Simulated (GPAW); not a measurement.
An input for GPAW 26.7.0 (AgBr (Fm-3m)):

```python
import json
import numpy as np
from gpaw.mpi import world
from gpaw.response.g0w0 import G0W0

gw = G0W0('full.gpw',
    filename='gw',
    kpts=[0, 15],
    bands=(10, 14),
    ecut=105,
    nbands=115,
    integrate_gamma='WS',
    ppa=True)
gw.calculate()
res = {mode: {k: v for k, v in r.items() if k != 'sigma_eskwn'}
       for mode, r in gw.all_results.items()}

if world.rank == 0:
    with open('result.json', 'w') as f:
        json.dump(res, f, default=lambda x: x.tolist())
```

The database entry behind the starting cell differs from later determinations by our own check (about 0.6 % short of the room-temperature cell), so it need not match the best structure at ambient conditions.

```sh
mpirun -n 8 gpaw python run.py
```

The stored states that it reads are on a 6×6×6 mesh. It takes space group Fm-3m (No. 225, cubic). The conventional cell has a = 5.740 Å, b = 5.740 Å, c = 5.740 Å, α = 90.00°, β = 90.00°, γ = 90.00°. Ag has 6 Br at 2.87 Å nearest. Br has 6 Ag at 2.87 Å nearest. Farther neighbours and most contacts between anions are not listed.

How long will it take on 8 MPI ranks of Intel Xeon Platinum 8488C (Sapphire Rapids), shared host, and how much memory?

It took 46 s; on shared hardware allow 23 s to 92 s. Peak host memory was 2.4 GiB.

The screening grows as filled bands × empty bands × pairs of k points, times the square of the screening basis for the matrix.

[Paths, hosts, dates, memory and timing lines, banners, echoed tables and standing remarks are left out of the program output.]

[Logs are printed without paths, hosts, clocks, repeated set-up lines and the standing remarks that a program may print on its own settings, such as how far it seeks lower states.]

[Runs of the session that timed out or met a known fault of the program may be left out.]

[Hosts, paths, dates, database ids (printed as entryN), source tags and the programs' standing remarks are cut or masked in the printed files.]
